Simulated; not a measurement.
# Angle-resolved view of the (100) face of WSi2 (18-atom slab), part 3 of 3

How far below the vacuum do the levels of the (100) face of WSi2 (18-atom slab) lie, and where along the normal do they sit? Spin–orbit coupling is left out of the bands unless a step names it.

DFT, PBE, plane-wave PAW, default files, scalar-relativistic.

So far: Starting point; Relaxation; Bands by layer.

## Step 3: Bands by layer (continued)

The broadened DOS, unweighted empty DOS by E, zero at the Fermi level; read off at these points:

```tsv
E (eV)	broadened DOS, unweighted empty DOS (states/eV/cell)
-0.93	1.1e-4
-0.82	7.8e-4
-0.72	0.00440
-0.62	0.0205
-0.53	0.0782
-0.42	0.247
-0.33	0.644
-0.23	1.40
-0.12	2.53
-0.03	3.85
0.07	4.98
0.17	5.59
0.28	5.57
0.38	5.14
0.47	4.64
0.57	4.38
0.68	4.48
0.78	4.94
0.88	5.63
0.97	6.40
1.07	7.07
1.18	7.52
1.27	7.66
1.38	7.54
1.48	7.30
1.57	7.13
1.68	7.20
1.77	7.56
1.88	8.13
1.98	8.77
2.08	9.31
2.17	9.64
2.27	9.75
```

Recipe: projected DOS times atomic cross section and asymmetry factor (unpolarised light, 60° from the beam), occupied states only, Fermi edge at 300 K, a Lorentzian width of 0.1 eV growing by 0.05 eV per eV of binding energy, and a resolution of 0.1 eV. Each atom is damped by exp[−depth/(λ cos θ)], θ = 0° from the normal, λ from the universal curve. Curves are cut 10 eV under the photon energy, above any shell that the free atom's threshold puts out of reach, or at the lower edge of the window: 11.2 eV at 21.2 eV, 15.1 eV at 100 eV, 15.1 eV at 600 eV, 15.1 eV at 1486.7 eV and 15.1 eV at 5414.7 eV. A star in tables and legends marks shells that hold the states left over by the projection (1.8 % of the filled ones), a stand-in for orbitals that the files don't project on. Matrix elements of the solid and inelastic losses aren't modelled, nor non-dipole terms, which matter above 3 keV.

Share of each shell in the spectrum's area (%), by photon energy:

```tsv
shell	21.2 eV	100 eV	600 eV	1486.7 eV	5414.7 eV
Si 3s	1.0	20.2	21.1	14.2	13.1
Si 3p	2.5	37.8	15.3	4.6	1.3
W 6s	0.0	0.6	1.3	1.5	3.8
W 5d	96.1	41.4	62.0	79.3	81.0
```

Regions along c: top from 13.7 to 20.0 Å, middle from 10.4 to 13.6 Å.

States with weight above 0.08 nearest the zero at X of the zone, within the window kept, -8.0 to 3.1 eV (levels that the program groups as degenerate share a row):

```tsv
E (eV)	weight, total	weight, top	weight, middle
-2.48	2.00	0.28	1.43
-2.27	2.00	0.62	0.74
-1.93	2.00	0.72	0.56
-1.41	2.00	0.96	0.07
-1.38	2.00	0.70	0.59
-0.84	2.00	0.90	0.21
-0.51	2.00	0.67	0.65
0.20	2.00	0.94	0.12
2.06	2.00	0.71	0.57
2.13	2.00	0.88	0.24
```

States with weight above 0.08 nearest the zero at Y of the zone, within the window kept, -8.0 to 3.1 eV (levels that the program groups as degenerate share a row):

```tsv
E (eV)	weight, total	weight, top	weight, middle
-1.87	2.00	0.77	0.46
-1.75	2.00	0.54	0.91
-1.50	2.00	0.89	0.22
-1.07	2.00	0.86	0.28
-0.95	2.00	0.88	0.23
-0.32	2.00	0.84	0.32
0.06	2.00	0.54	0.92
0.89	2.00	0.66	0.68
1.05	2.00	0.88	0.24
1.22	2.00	0.86	0.28
```

States with weight above 0.08 nearest the zero at S of the zone, within the window kept, -8.0 to 3.1 eV (levels that the program groups as degenerate share a row):

```tsv
E (eV)	weight, total	weight, top	weight, middle
-1.93	2.00	0.42	1.15
-1.82	2.00	0.73	0.53
-1.67	2.00	0.71	0.57
-1.38	2.00	0.74	0.52
-0.49	2.00	0.59	0.80
0.26	2.00	0.95	0.09
0.32	2.00	0.98	0.04
0.51	2.00	0.93	0.13
0.89	2.00	0.51	0.96
2.02	2.00	0.76	0.48
```

The largest force component on a free atom is 0.028 eV/Å, so the atoms are at rest for these settings too. At the Fermi level the DOS is 9.46 states/eV a cell, and on the broadened curves W 5d holds 62 % of the total there.

## Step 4: Core holes

System of this step: Si2W. The cell holds 36 atoms: 24 Si and 12 W. Its edges and angles: a = 6.428 Å, b = 7.830 Å, c = 24.035 Å, α = 90.0°, β = 90.0°, γ = 90.0°. It derives from Si2W. How the cell was made: stoichiometric; both faces alike. Regions: L1, 6 atoms (4 Si and 2 W); L2, 6 atoms (4 Si and 2 W); L3, 6 atoms (2 W and 4 Si); mid, 6 atoms (4 Si and 2 W); rest, 12 atoms (4 W and 8 Si). Vacuum lies along c.

XPS shifts tell sites apart. Each chosen atom gets a core hole in a self-consistent pass of its own, in a cell repeated 2×1×1 to part the hole from its images.

File input.yaml:

```yaml
crystal:
  lattice:
    - [6.4276, 0.0, 0.0]
    - [0.0, 7.8299, 0.0]
    - [0.0, 0.0, 24.0345]
  atoms:
    - { symbol: Si, position: [0.5, 0.6732915062, 0.6675504618] }
    - { symbol: Si, position: [1.0, 0.6732915062, 0.6675504618] }
    - { symbol: Si_h, position: [0.5, 0.3267084938, 0.6675504618] }
    - { symbol: Si, position: [1.0, 0.3267084938, 0.6675504618] }
    - { symbol: W_h, position: [0.5, 1.0, 0.6622826728] }
    - { symbol: W, position: [1.0, 1.0, 0.6622826728] }
    - { symbol: Si, position: [0.25, 0.8308931818, 0.6024616127] }
    - { symbol: Si, position: [0.75, 0.8308931818, 0.6024616127] }
    - { symbol: Si_h, position: [0.25, 0.1691068182, 0.6024616127] }
    - { symbol: Si, position: [0.75, 0.1691068182, 0.6024616127] }
    - { symbol: W_h, position: [0.25, 0.5, 0.5998553887] }
    - { symbol: W, position: [0.75, 0.5, 0.5998553887] }
    - { symbol: Si, position: [0.5, 0.6653, 0.533429029] }
    - { symbol: Si, position: [1.0, 0.6653, 0.533429029] }
    - { symbol: Si_h, position: [0.5, 0.3347, 0.533429029] }
    - { symbol: Si, position: [1.0, 0.3347, 0.533429029] }
    - { symbol: W_h, position: [0.5, 1.0, 0.533429029] }
    - { symbol: W, position: [1.0, 1.0, 0.533429029] }
    - { symbol: Si, position: [0.25, 0.8347, 0.466570971] }
    - { symbol: Si, position: [0.75, 0.8347, 0.466570971] }
    - { symbol: Si, position: [0.25, 0.1653, 0.466570971] }
    - { symbol: Si, position: [0.75, 0.1653, 0.466570971] }
    - { symbol: W_h, position: [0.25, 0.5, 0.466570971] }
    - { symbol: W, position: [0.75, 0.5, 0.466570971] }
    - { symbol: W, position: [0.5, 1.0, 0.4001446113] }
    - { symbol: W, position: [1.0, 1.0, 0.4001446113] }
    - { symbol: Si, position: [0.5, 0.6691068182, 0.3975383873] }
    - { symbol: Si, position: [1.0, 0.6691068182, 0.3975383873] }
    - { symbol: Si, position: [0.5, 0.3308931818, 0.3975383873] }
    - { symbol: Si, position: [1.0, 0.3308931818, 0.3975383873] }
    - { symbol: Si, position: [0.25, 0.8267084938, 0.3324495382] }
    - { symbol: Si, position: [0.75, 0.8267084938, 0.3324495382] }
    - { symbol: Si, position: [0.25, 0.1732915062, 0.3324495382] }
    - { symbol: Si, position: [0.75, 0.1732915062, 0.3324495382] }
    - { symbol: W, position: [0.25, 0.5, 0.3377173272] }
    - { symbol: W, position: [0.75, 0.5, 0.3377173272] }
kpoints:
  mp_grid: { grid: [6, 6, 1] }
scf:
  occupations: { method: fermi_dirac, width: 0.05 }
  n_extra_bands: 14
hamiltonian:
  xc: pbe
  pseudopotentials: { kind: paw }
output:
  forces: true
  write_potential: true
  volumetric_format: []
  core_levels:
    shells: { W_h: "4f", Si_h: "2p" }
    counted_from: fermi_level
    add_spin: always
```

Command:

```bash
dft run input.yaml --threads 4 --pin off --max-ram 14336MiB --backend cpu --events-out ev --progress --plain --runs-dir out
```

Numbers of over 12 decimals in the logs are rounded to 6 here.

The program printed:

```text
[...]
Crystal: 36 atoms, lattice volume = 1209.595 Å³
Basis set: ecut = 420 eV, 23627 PW (Γ), exchange–correlation on 90×108×324 points (8 copies of the dense FFT grid, shifted against one another)
Bands: 146, of which v1, the nominal top of the filled ones, is band 132 counted from 1 (131 counted from 0)
Symmetry: 1 space group operations
[...]
k-points: 20 of 36 (time reversal used)
[...]
SCF iter   1: F=—  HF=-139872.848438 eV  |F-HF|=—  |Δ(HF+E_count)|=         —  Δρ=4.99e-3  dr2=7.39e-1  ethr=1.77e-3  ⟨swp⟩=10.2  Hψ=16872  notcnv=0  defer=1
[...]
SCF iter   9: F=-139872.763474 eV  HF=-139872.763474 eV  |F-HF|=5.25e-8  |Δ(HF+E_count)|=   2.64e-7  Δρ=1.01e-6  dr2=1.44e-8  ethr=3.79e-11  ⟨swp⟩=19.6  Hψ=29213  notcnv=0
SCF 1 converged in 9 iterations: F = -139872.763474 eV  dr2 = 1.44e-8
[...]
── core hole 1/7: 2p of Si_h 2 ──
── 2p of Si_h 2: 98.906 eV over the cell without the hole, in 18 iterations ──
── core hole 2/7: 4f of W_h 4 ──
── 4f of W_h 4: 31.718 eV over the cell without the hole, in 19 iterations ──
── core hole 3/7: 2p of Si_h 8 ──
── 2p of Si_h 8: 99.157 eV over the cell without the hole, in 17 iterations ──
── core hole 4/7: 4f of W_h 10 ──
── 4f of W_h 10: 31.743 eV over the cell without the hole, in 16 iterations ──
── core hole 5/7: 2p of Si_h 14 ──
── 2p of Si_h 14: 99.337 eV over the cell without the hole, in 15 iterations ──
── core hole 6/7: 4f of W_h 16 ──
── 4f of W_h 16: 31.864 eV over the cell without the hole, in 16 iterations ──
── core hole 7/7: 4f of W_h 22 ──
── 4f of W_h 22: 31.864 eV over the cell without the hole, in 16 iterations ──
SCF converged after 9 iterations
Free energy (F): -139872.763474 eV
[...]
Internal energy: -139872.602400 eV  (E = F + TS)
E sigma→0 (E₀):  -139872.682937 eV
Entropy (-TS):   -0.161074 eV (-4.474 meV/atom)
Fermi energy:    3.671891 eV
[...]
--- Forces (eV/Å), atoms counted from 1 ---
  atom   1  Si       0.00000012    -0.01168543    -0.00328762
  atom   2  Si      -0.00000013    -0.01169597    -0.00330303
  atom   3  Si_h     0.00000011     0.01168565    -0.00328806
  atom   4  Si      -0.00000013     0.01169620    -0.00330348
  atom   5  W_h     -0.00000002     0.00000042    -0.02828389
  atom   6  W       -0.00000000     0.00000040    -0.02830150
  atom   7  Si      -0.00000630    -0.00596689    -0.00373551
  atom   8  Si       0.00000632    -0.00596709    -0.00373474
  atom   9  Si_h    -0.00000629     0.00596736    -0.00373670
  atom  10  Si       0.00000632     0.00596755    -0.00373594
  atom  11  W_h     -0.00003550    -0.00000196     0.01145188
  atom  12  W        0.00003555    -0.00000196     0.01145362
  atom  13  Si      -0.00000057     0.23981984     0.15332481
  atom  14  Si       0.00000054     0.23981484     0.15334114
  atom  15  Si_h    -0.00000055    -0.23982113     0.15332563
  atom  16  Si       0.00000054    -0.23981612     0.15334199
  atom  17  W_h     -0.00000153     0.00000306    -0.14178354
  atom  18  W        0.00000148     0.00000303    -0.14175634
  atom  19  Si       0.00000476    -0.23981101    -0.15333116
  atom  20  Si      -0.00000470    -0.23981062    -0.15333282
  atom  21  Si       0.00000479     0.23981034    -0.15332971
  atom  22  Si      -0.00000475     0.23980996    -0.15333137
  atom  23  W_h      0.00000677     0.00000056     0.14173432
  atom  24  W       -0.00000672     0.00000052     0.14173166
  atom  25  W        0.00000303    -0.00000103    -0.01142342
  atom  26  W       -0.00000314    -0.00000115    -0.01143473
  atom  27  Si       0.00000066     0.00595487     0.00374191
  atom  28  Si      -0.00000068     0.00595578     0.00374161
  atom  29  Si       0.00000068    -0.00595430     0.00374100
  atom  30  Si      -0.00000068    -0.00595514     0.00374067
  atom  31  Si      -0.00000018     0.01168242     0.00328950
  atom  32  Si       0.00000022     0.01168319     0.00329072
  atom  33  Si      -0.00000016    -0.01168197     0.00328918
  atom  34  Si       0.00000020    -0.01168277     0.00329040
  atom  35  W        0.00000282    -0.00000033     0.02831243
  atom  36  W       -0.00000282    -0.00000033     0.02831424
  max |Σ_I F_I| component: 2.32e-5 eV/Å
--- Band table (eV; the first three rows and the last of 20) ---
  k-point 0: bands = [... 128 lower, 3.2293, 3.7117, 3.8672, 3.8672, 3.9253, 4.0109, 4.0137, 4.1200, ... 10 higher]
  k-point 1: bands = [... 128 lower, 3.2669, 3.4586, 3.8789, 3.9090, 3.9090, 3.9437, 4.2453, 4.3589, ... 10 higher]
  k-point 2: bands = [... 128 lower, 3.5958, 3.5958, 3.6244, 3.8916, 3.9706, 3.9706, 4.4590, 4.6106, ... 10 higher]
  k-point 19: bands = [... 128 lower, 3.0043, 3.0043, 3.0043, 3.0043, 3.6817, 3.6817, 3.6817, 3.6817, ... 10 higher]
--- Core levels from the Fermi level (as output.core_levels.counted_from types it; a hole's nearest image at 6.4 Å) ---
  the holes have spin, as output.core_levels.add_spin types it
  atom         alike  shell      binding/eV   shift/eV difference/eV images/eV   SCF
  Si_h 2           1     2p          98.906     +0.000        98.906         –    18
  W_h 4            1     4f          31.718     +0.000        31.718         –    19
  Si_h 8           1     2p          99.157     +0.252        99.157         –    17
  W_h 10           1     4f          31.743     +0.025        31.743         –    16
  Si_h 14          1     2p          99.337     +0.431        99.337         –    15
  W_h 16           1     4f          31.864     +0.146        31.864         –    16
  W_h 22           1     4f          31.864     +0.146        31.864         –    16
  the dataset of Si_h with a 2p hole: scattering error 0.000 eV (0.000 eV in the local channel); free atom: scalar-relativistic, large and small components
  the two lines of Si_h's 2p: 2p1/2 +0.408 eV and 2p3/2 -0.204 eV off its levels, 1 : 2 in strength
  the dataset of W_h with a 4f hole: scattering error 0.074 eV; outside its bounds: its channels together can move a line by 0.076 eV; free atom: scalar-relativistic, large and small components
  the two lines of W_h's 4f: 4f5/2 +1.218 eV and 4f7/2 -0.914 eV off its levels, 3 : 4 in strength
```

It took 2.6 h on 4 threads of AMD EPYC (Zen 3), shared host; peak memory 7.1 GiB.

This step gave:

```
free energy             : -139872.7635 eV
energy at zero smearing : -139872.6829 eV
smearing term TS        : 0.1611 eV
symmetry operations     : 1
```

Each level is the free energy with the hole less that without it. The electron goes to the Fermi level, so the difference is a binding energy from E_F. The hole's nearest image is 6.4 Å away.

```tsv
atom	region	shell	level (eV)	shift (eV)	j lines (eV)	doubts
Si3	layer 1	2p	98.91	-0.43	99.31 / 98.70	-
W5	layer 1	4f	31.72	-0.15	32.94 / 30.80	dataset error 0.07 eV
Si9	layer 2	2p	99.16	-0.18	99.57 / 98.95	-
W11	layer 2	4f	31.74	-0.12	32.96 / 30.83	dataset error 0.07 eV
Si15	layer 3	2p	99.34	+0.00	99.74 / 99.13	-
W17	layer 3	4f	31.86	-0.00	33.08 / 30.95	dataset error 0.07 eV
W23	middle	4f	31.86	+0.00	33.08 / 30.95	dataset error 0.07 eV
```

Levels of p, d and f shells are means over their two j lines, weighted by degeneracy; the splitting comes from the atom's own solve. Shifts count from the last listed atom of each element.

The Si 2p lines of the listed atoms alone (other atoms of the cell aren't counted), as Gaussians 0.5 eV wide, no depth weighting. Intensity against Si 2p level; read off at these points:

Si 2p level (eV), intensity (%) and a bar:
```
     97.8          0 
     97.9          0 
     98.0          0 
     98.1          1 
     98.2          3 #
     98.3          7 ##
     98.4         17 #####
     98.5         32 ##########
     98.6         50 ###############
     98.7         69 #####################
     98.8         84 #########################
     98.9         95 #############################
     99.0        100 ##############################
     99.1         98 #############################
     99.2         89 ###########################
     99.3         76 #######################
     99.4         65 ####################
     99.5         57 #################
     99.6         50 ###############
     99.7         43 #############
     99.8         34 ##########
     99.9         23 #######
    100.0         13 ####
    100.1          6 ##
    100.2          2 #
    100.3          1 
    100.4          0 
    100.5          0 
    100.6          0
```

The W 4f lines of the listed atoms alone (other atoms of the cell aren't counted), as Gaussians 0.5 eV wide, no depth weighting. Table of intensity by W 4f level; read off at these points:

```tsv
W 4f level (eV)	intensity (%)
29.80	6.1e-4
30.00	0.0359
30.20	0.894
30.40	9.56
30.60	44.8
30.80	93.3
30.89	100.0
31.00	87.4
31.20	36.8
31.40	6.83
31.60	0.549
31.80	0.0188
32.00	0.00224
32.20	0.0872
32.40	1.64
32.60	13.2
32.80	47.1
33.00	74.8
33.20	53.5
33.40	17.1
33.60	2.41
33.80	0.146
34.00	0.00377
```

## Step 5: Outcome

```json
{
 "work function": "4.91 eV",
 "W 5d centre of the filled part above −10 eV, from the plotted curve, layer 1": "-2.30 eV",
 "W 5d centre of the filled part above −10 eV, from the plotted curve, layer 3": "-3.04 eV",
 "W 5d centre of the filled part above −10 eV, from the plotted curve, middle": "-3.04 eV",
 "Si core shifts among the listed atoms, from the last listed one": "-0.43 to +0.00 eV",
 "W core shifts among the listed atoms, from the last listed one": "-0.15 to +0.00 eV"
}
```

In words: The Fermi level of the (100) face of WSi2 (18-atom slab) lies 4.91 eV below the vacuum. Only the strongest levels a point were stored, too few to count surface states. Core shifts: Si -0.43 to +0.00 eV; W -0.15 to +0.00 eV. Among the sites run, the most bound Si 2p level is that of Si15 (layer 3), bonded to 5 W and 5 Si; the least bound, 0.43 eV shallower, that of Si3 (layer 1), bonded to 3 W and 3 Si. That is the order that electronegative neighbours give as a rule, though screening of the hole enters too. At 21.2 eV the valence spectrum has its highest listed peaks within 10.8 eV at 0.5 eV (W 5d) and 2.1 eV (W 5d). At 1486.7 eV the valence spectrum has its highest listed peaks within 13 eV at 0.5 eV (W 5d) and 2.1 eV (W 5d). The shell named is the one with most of the intensity, cross sections included, not always the one with most states there. Spin–orbit coupling is left out, which matters for the heavy atoms here. The slab's own atoms span 8.1 Å, so bulk bands appear as a few quantum-well levels, and states of the two faces can mix.

[Logs are printed without paths, hosts, clocks, repeated set-up lines and the standing remarks that a program may print on its own settings, such as how far it seeks lower states.]

[Hosts, paths, dates, database ids (printed as entryN), source tags and the programs' standing remarks are cut or masked in the printed files.]

[Maps of the electrostatic potential energy from the program leave out the sawtooth potential of an applied field or a dipole correction, so their vacuum need not be flat; work functions include it.]
